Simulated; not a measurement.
# Computing U for Eu in EuGe3Ir, part 2 of 2

Wanted: U for Eu in EuGe3Ir without fitting to experiment.

functionals named at each step; plane waves, U on orthogonalised atomic orbitals unless named otherwise, collinear spin, no spin–orbit coupling.

So far. Step 4 (PBE, one cell): U on Eu is 7.27 eV. All images of the site are shifted together here, so the value is not converged.

### 5. PBE, q-mesh 2×2×2

Level of this step: PBE with U on Eu f by linear response, ortho-atomic projectors.

A mesh of wavevectors stands for a supercell in which the shifted site is farther from its images.

input.yaml reads:

```yaml
crystal:
  lattice:
    - [-4.472308, 4.472308, 10.134746]
    - [0.0, 0.0, 10.134746]
    - [0.0, 4.472308, 0.0]
  atoms:
    - { symbol: Eu, position: [0.0, 0.000351, 0.0], spin: 7.6 }
    - { symbol: Eu, position: [0.5, 0.000351, 0.0], spin: -7.6 }
    - { symbol: Ge, position: [0.5, 0.745076, 0.5] }
    - { symbol: Ge, position: [0.0, 0.745076, 0.5] }
    - { symbol: Ge, position: [0.0, 0.245076, 0.5] }
    - { symbol: Ge, position: [0.5, 0.245076, 0.5] }
    - { symbol: Ge, position: [0.0, 0.584381, 0.0] }
    - { symbol: Ge, position: [0.5, 0.584381, 0.0] }
    - { symbol: Ir, position: [0.0, 0.347716, 0.0] }
    - { symbol: Ir, position: [0.5, 0.347716, 0.0] }
magnetization:
  spin_polarized: true
kpoints:
  mp_grid: { grid: [6, 12, 12] }
hamiltonian:
  xc: pbe
  hubbard:
    sites: [{ species: Eu, l: f, u_eff: linear-response }]
    projectors: ortho-atomic
    lr: { qmesh: [2, 2, 2] }
scf:
  occupations: { method: fermi_dirac, width: 0.1 }
output:
  eigenvalues: true
```

Command:

```sh
$ dft run input.yaml --threads 4 --pin off --max-ram 8192MiB --backend cpu --events-out ev --progress --plain --runs-dir out
```

Numbers of over 12 decimals in the logs are rounded to 6 here.

What it wrote:

```text
basis.fft_grid_basis auto: the FFT boxes are laid along the combinations [[1, -1, -1], [0, 1, 0], [0, 0, 1]] of the cell's own vectors, 4.472, 10.135 and 4.472 Å long. The dense box has 30×72×30 points. Along the cell's own vectors, as sized, it would have 80×72×30, 2.67 times as many. basis.fft_grid_basis: typed keeps the cell's own vectors: state it where this run's energies or levels are differenced outside the engine with another run's, or held beside a run that keeps those vectors.
Engine: dft, aarch64-unknown-linux-gnu
Pseudopotentials: kind: paw
Pseudopotential: Eu, paw, valence charge 17, recommended cutoff 420 eV (normal), Eu.paw
Pseudopotential: Ge, paw, valence charge 14, recommended cutoff 420 eV (normal), Ge.paw
Pseudopotential: Ir, paw, valence charge 17, recommended cutoff 420 eV (normal), Ir.paw
Functional definition: PBE
  parameter kappa = 0.804
  parameter beta = 0.066725
  exchange = pbe_x(kappa = kappa, mu = beta*pi^2/3)
  correlation = pbe_c(beta = beta)
davidson cushion auto → off  (block headroom 25 ≥ Hubbard manifold empty extent 8; pin scf.eigensolver.cushion to override)
LR-U cycle 1: input U_eff = [0.000, 0.000] eV
Crystal: 10 atoms, lattice volume = 202.711 Å³
Basis set: ecut = 420 eV, 3985 PW (Γ), FFT grids on a1−a2−a3, a2, a3
Bands: 101, of which v1, the nominal top of the filled ones, is band 76 counted from 1 (75 counted from 0)
Symmetry: 8 space group operations
Space group: P4mm (ITA 99), of the structure as read, at distance tolerance 5.9e-5 Å
Magnetic group: BNS 99.170 (UNI 830), of the structure as read, at distance tolerance 5.9e-5 Å
k-points: 100 of 864 (time reversal used)
Non-local potential: Eu, projectors of the file, l = 0: 3, l = 1: 2, l = 2: 2, l = 3: 3
[...]
SCF iter  20: F=—  HF=-67179.652336 eV  |F-HF|=—  |Δ(HF+E_count)|=   1.16e-9  Δρ=3.14e-7 (↑3.14e-7 ↓3.14e-7)  dr2=9.19e-10  dr2_m=7.64e-11  M=0.000 μB ∫|m|=13.847 μB  β_m=0.68  ethr=1.96e-11  ⟨swp⟩=2.1  Hψ=17867  notcnv=0
SCF iter  21: F=—  HF=-67179.652336 eV  |F-HF|=—  |Δ(HF+E_count)|=  2.18e-10  Δρ=1.90e-7 (↑1.90e-7 ↓1.90e-7)  dr2=1.87e-10  dr2_m=3.46e-11  M=0.000 μB ∫|m|=13.847 μB  β_m=0.69  ethr=3.41e-12 (applied; sched 1.00e-12)  ⟨swp⟩=3.6  Hψ=18720  notcnv=0
SCF iter  22: F=—  HF=-67179.652336 eV  |F-HF|=—  |Δ(HF+E_count)|=  1.46e-11  Δρ=1.50e-7 (↑1.50e-7 ↓1.50e-7)  dr2=1.23e-10  dr2_m=2.02e-11  M=0.000 μB ∫|m|=13.847 μB  β_m=0.71  ethr=3.14e-12 (applied; sched 1.00e-12)  ⟨swp⟩=2.0  Hψ=17860  notcnv=0
SCF iter  23: F=—  HF=-67179.652336 eV  |F-HF|=—  |Δ(HF+E_count)|=  1.46e-11  Δρ=6.69e-8 (↑6.69e-8 ↓6.69e-8)  dr2=1.77e-11  dr2_m=3.50e-12  M=0.000 μB ∫|m|=13.847 μB  β_m=0.86  ethr=3.14e-12 (applied; sched 1.00e-12)  ⟨swp⟩=2.0  Hψ=17860  notcnv=0
SCF iter  24: F=-67179.652336 eV  HF=-67179.652336 eV  |F-HF|=1.46e-11  |Δ(HF+E_count)|=    0.00e0  Δρ=8.95e-9 (↑8.95e-9 ↓8.95e-9)  dr2=9.86e-13  dr2_m=5.27e-14  M=0.000 μB ∫|m|=13.847 μB  ethr=3.14e-12 (applied; sched 1.00e-12)  ⟨swp⟩=2.0  Hψ=17860  notcnv=0
SCF 1 converged in 24 iterations: F = -67179.652336 eV  dr2 = 9.86e-13
[...]
LR-U reference ψ shed before the perturbed-orbit SCFs — 1.19 GiB of wavefunction and exchange-operator storage released
NSCF: frozen V_eff on 100 k-points
NSCF: frozen V_eff on 344 k-points
[...]
DFPT response loops at q = (0, -0.5, 0) (fractional): preconditioner auto → Kerker (q_TF=auto, 2.600 Å⁻¹) (partly filled bands, converged f_vac=0.000); β = 1.00, the filter's whole step (`scf.mixing.beta` (0.30) is not read by the response loops under this deck's `scf.mixing.preconditioner`; to damp them name `kerker` or `kerker_dos`, under which they read `scf.mixing.beta`, and type it under 1.00, their step now; both keys bind the ground state too); Broyden in place of MSR1
```

Elapsed: 21 min, on 4 threads of Arm Neoverse V1, shared host; peak memory 7.4 GiB.

The run was stopped unfinished when the time set aside for it ran out, so what it printed is not taken as a result.

### 6. PBE, shifted q-mesh 2×2×2

A mesh of wavevectors stands for a supercell in which the shifted site is farther from its images; shifted off q = 0, it leaves out the wavevector at which all images move together.

input.yaml: that of step 5 with these lines changed.

```diff
@@ -19,3 +19,3 @@
 kpoints:
-  mp_grid: { grid: [6, 12, 12] }
+  mp_grid: { grid: [12, 12, 12] }
 hamiltonian:
@@ -25,3 +25,3 @@
     projectors: ortho-atomic
-    lr: { qmesh: [2, 2, 2] }
+    lr: { qmesh: [2, 2, 2], qmesh_shift: [0.5, 0.5, 0.5] }
 scf:
```

What it wrote:

```text
basis.fft_grid_basis auto: the FFT boxes are laid along the combinations [[1, -1, -1], [0, 1, 0], [0, 0, 1]] of the cell's own vectors, 4.472, 10.135 and 4.472 Å long. The dense box has 30×72×30 points. Along the cell's own vectors, as sized, it would have 80×72×30, 2.67 times as many. basis.fft_grid_basis: typed keeps the cell's own vectors: state it where this run's energies or levels are differenced outside the engine with another run's, or held beside a run that keeps those vectors.
Engine: dft, aarch64-unknown-linux-gnu
Pseudopotentials: kind: paw
Pseudopotential: Eu, paw, valence charge 17, recommended cutoff 420 eV (normal), Eu.paw
Pseudopotential: Ge, paw, valence charge 14, recommended cutoff 420 eV (normal), Ge.paw
Pseudopotential: Ir, paw, valence charge 17, recommended cutoff 420 eV (normal), Ir.paw
Functional definition: PBE
  parameter kappa = 0.804
  parameter beta = 0.066725
  exchange = pbe_x(kappa = kappa, mu = beta*pi^2/3)
  correlation = pbe_c(beta = beta)
davidson cushion auto → off  (block headroom 25 ≥ Hubbard manifold empty extent 8; pin scf.eigensolver.cushion to override)
LR-U cycle 1: input U_eff = [0.000, 0.000] eV
Crystal: 10 atoms, lattice volume = 202.711 Å³
Basis set: ecut = 420 eV, 3985 PW (Γ), FFT grids on a1−a2−a3, a2, a3
Bands: 101, of which v1, the nominal top of the filled ones, is band 76 counted from 1 (75 counted from 0)
Symmetry: 8 space group operations
Space group: P4mm (ITA 99), of the structure as read, at distance tolerance 5.9e-5 Å
Magnetic group: BNS 99.170 (UNI 830), of the structure as read, at distance tolerance 5.9e-5 Å
k-points: 196 of 1728 (time reversal used)
Non-local potential: Eu, projectors of the file, l = 0: 3, l = 1: 2, l = 2: 2, l = 3: 3
[...]
SCF iter  17: F=—  HF=-67179.652424 eV  |F-HF|=—  |Δ(HF+E_count)|=   6.51e-8  Δρ=3.19e-6 (↑3.19e-6 ↓3.19e-6)  dr2=1.11e-7  dr2_m=3.92e-9  M=0.000 μB ∫|m|=13.847 μB  β_m=0.66  ethr=9.59e-10  ⟨swp⟩=3.0  Hψ=38025  notcnv=0
SCF iter  18: F=—  HF=-67179.652424 eV  |F-HF|=—  |Δ(HF+E_count)|=   3.39e-8  Δρ=4.88e-6 (↑4.88e-6 ↓4.88e-6)  dr2=1.06e-7  dr2_m=2.04e-8  M=0.000 μB ∫|m|=13.847 μB  β_m=0.66  ethr=7.31e-11  ⟨swp⟩=3.2  Hψ=37135  notcnv=0
SCF iter  19: F=—  HF=-67179.652424 eV  |F-HF|=—  |Δ(HF+E_count)|=   5.18e-9  Δρ=1.76e-6 (↑1.76e-6 ↓1.76e-6)  dr2=2.65e-8  dr2_m=1.49e-9  M=0.000 μB ∫|m|=13.847 μB  β_m=0.69  ethr=6.99e-11  ⟨swp⟩=3.0  Hψ=36327  notcnv=0
SCF iter  20: F=—  HF=-67179.652424 eV  |F-HF|=—  |Δ(HF+E_count)|=   1.03e-9  Δρ=3.15e-7 (↑3.15e-7 ↓3.15e-7)  dr2=1.04e-9  dr2_m=6.13e-11  M=0.000 μB ∫|m|=13.847 μB  β_m=0.67  ethr=1.74e-11  ⟨swp⟩=2.2  Hψ=35059  notcnv=0
SCF iter  21: F=—  HF=-67179.652424 eV  |F-HF|=—  |Δ(HF+E_count)|=  1.75e-10  Δρ=1.54e-7 (↑1.54e-7 ↓1.54e-7)  dr2=1.29e-10  dr2_m=2.28e-11  M=0.000 μB ∫|m|=13.847 μB  β_m=0.68  ethr=3.41e-12 (applied; sched 1.00e-12)  ⟨swp⟩=3.5  Hψ=36410  notcnv=0
SCF iter  22: F=—  HF=-67179.652424 eV  |F-HF|=—  |Δ(HF+E_count)|=  4.37e-11  Δρ=1.44e-7 (↑1.44e-7 ↓1.44e-7)  dr2=1.15e-10  dr2_m=1.85e-11  M=0.000 μB ∫|m|=13.847 μB  β_m=0.70  ethr=3.14e-12 (applied; sched 1.00e-12)  ⟨swp⟩=2.0  Hψ=35010  notcnv=0
SCF iter  23: F=—  HF=-67179.652424 eV  |F-HF|=—  |Δ(HF+E_count)|=  1.46e-11  Δρ=7.69e-8 (↑7.69e-8 ↓7.69e-8)  dr2=2.41e-11  dr2_m=4.59e-12  M=0.000 μB ∫|m|=13.847 μB  β_m=0.85  ethr=3.14e-12 (applied; sched 1.00e-12)  ⟨swp⟩=2.0  Hψ=35011  notcnv=0
SCF iter  24: F=-67179.652424 eV  HF=-67179.652424 eV  |F-HF|=1.46e-11  |Δ(HF+E_count)|=  1.46e-11  Δρ=6.95e-9 (↑6.95e-9 ↓6.95e-9)  dr2=6.98e-13  dr2_m=1.47e-14  M=0.000 μB ∫|m|=13.847 μB  ethr=3.14e-12 (applied; sched 1.00e-12)  ⟨swp⟩=2.0  Hψ=35010  notcnv=0
SCF 1 converged in 24 iterations: F = -67179.652424 eV  dr2 = 6.98e-13
[...]
LR-U reference ψ shed before the perturbed-orbit SCFs — 2.34 GiB of wavefunction and exchange-operator storage released
NSCF: frozen V_eff on 196 k-points
```

It took 14 min on 4 threads; peak memory 6.8 GiB.

The run was stopped unfinished when the time set aside for it ran out, so what it printed is not taken as a result.

### 7. Comparison

| run | k-mesh | state of the response | U(Eu) (eV) | largest moment at that U (μB) | CPU time |
| --- | --- | --- | --- | --- | --- |
| PBE | 10×10×10 | - | 0 | 6.69 | 12 min |
| PBE, one cell | 9×9×9 | chosen order | 7.27 | 6.93 | 47 min |

### 8. What came out

```json
{
  "U(Eu)": "7.27 eV"
}
```

In words: Linear response puts U for Eu in EuGe3Ir at 7.3 eV (PBE, one cell); no second recipe is at hand, so this account does not test its convergence. On one cell a shifted site acts on its own images, and only a mesh of wavevectors or a supercell can show how far that value is converged. The magnetic states on which the responses were measured: chosen order; 2 starts finished among the 2 run to choose the order.

[Logs and program files are shortened in this print: banners, set-up blocks, solver, clock and traceback lines can be left out without a mark of their own.]

[Logs are printed without paths, hosts, clocks, repeated set-up lines and the standing remarks that a program may print on its own settings, such as how far it seeks lower states.]

[Hosts, paths, dates, database ids (printed as entryN), source tags and the programs' standing remarks are cut or masked in the printed files.]

[Where a cell is said to come from a database of computed structures, the database is the Materials Project.]
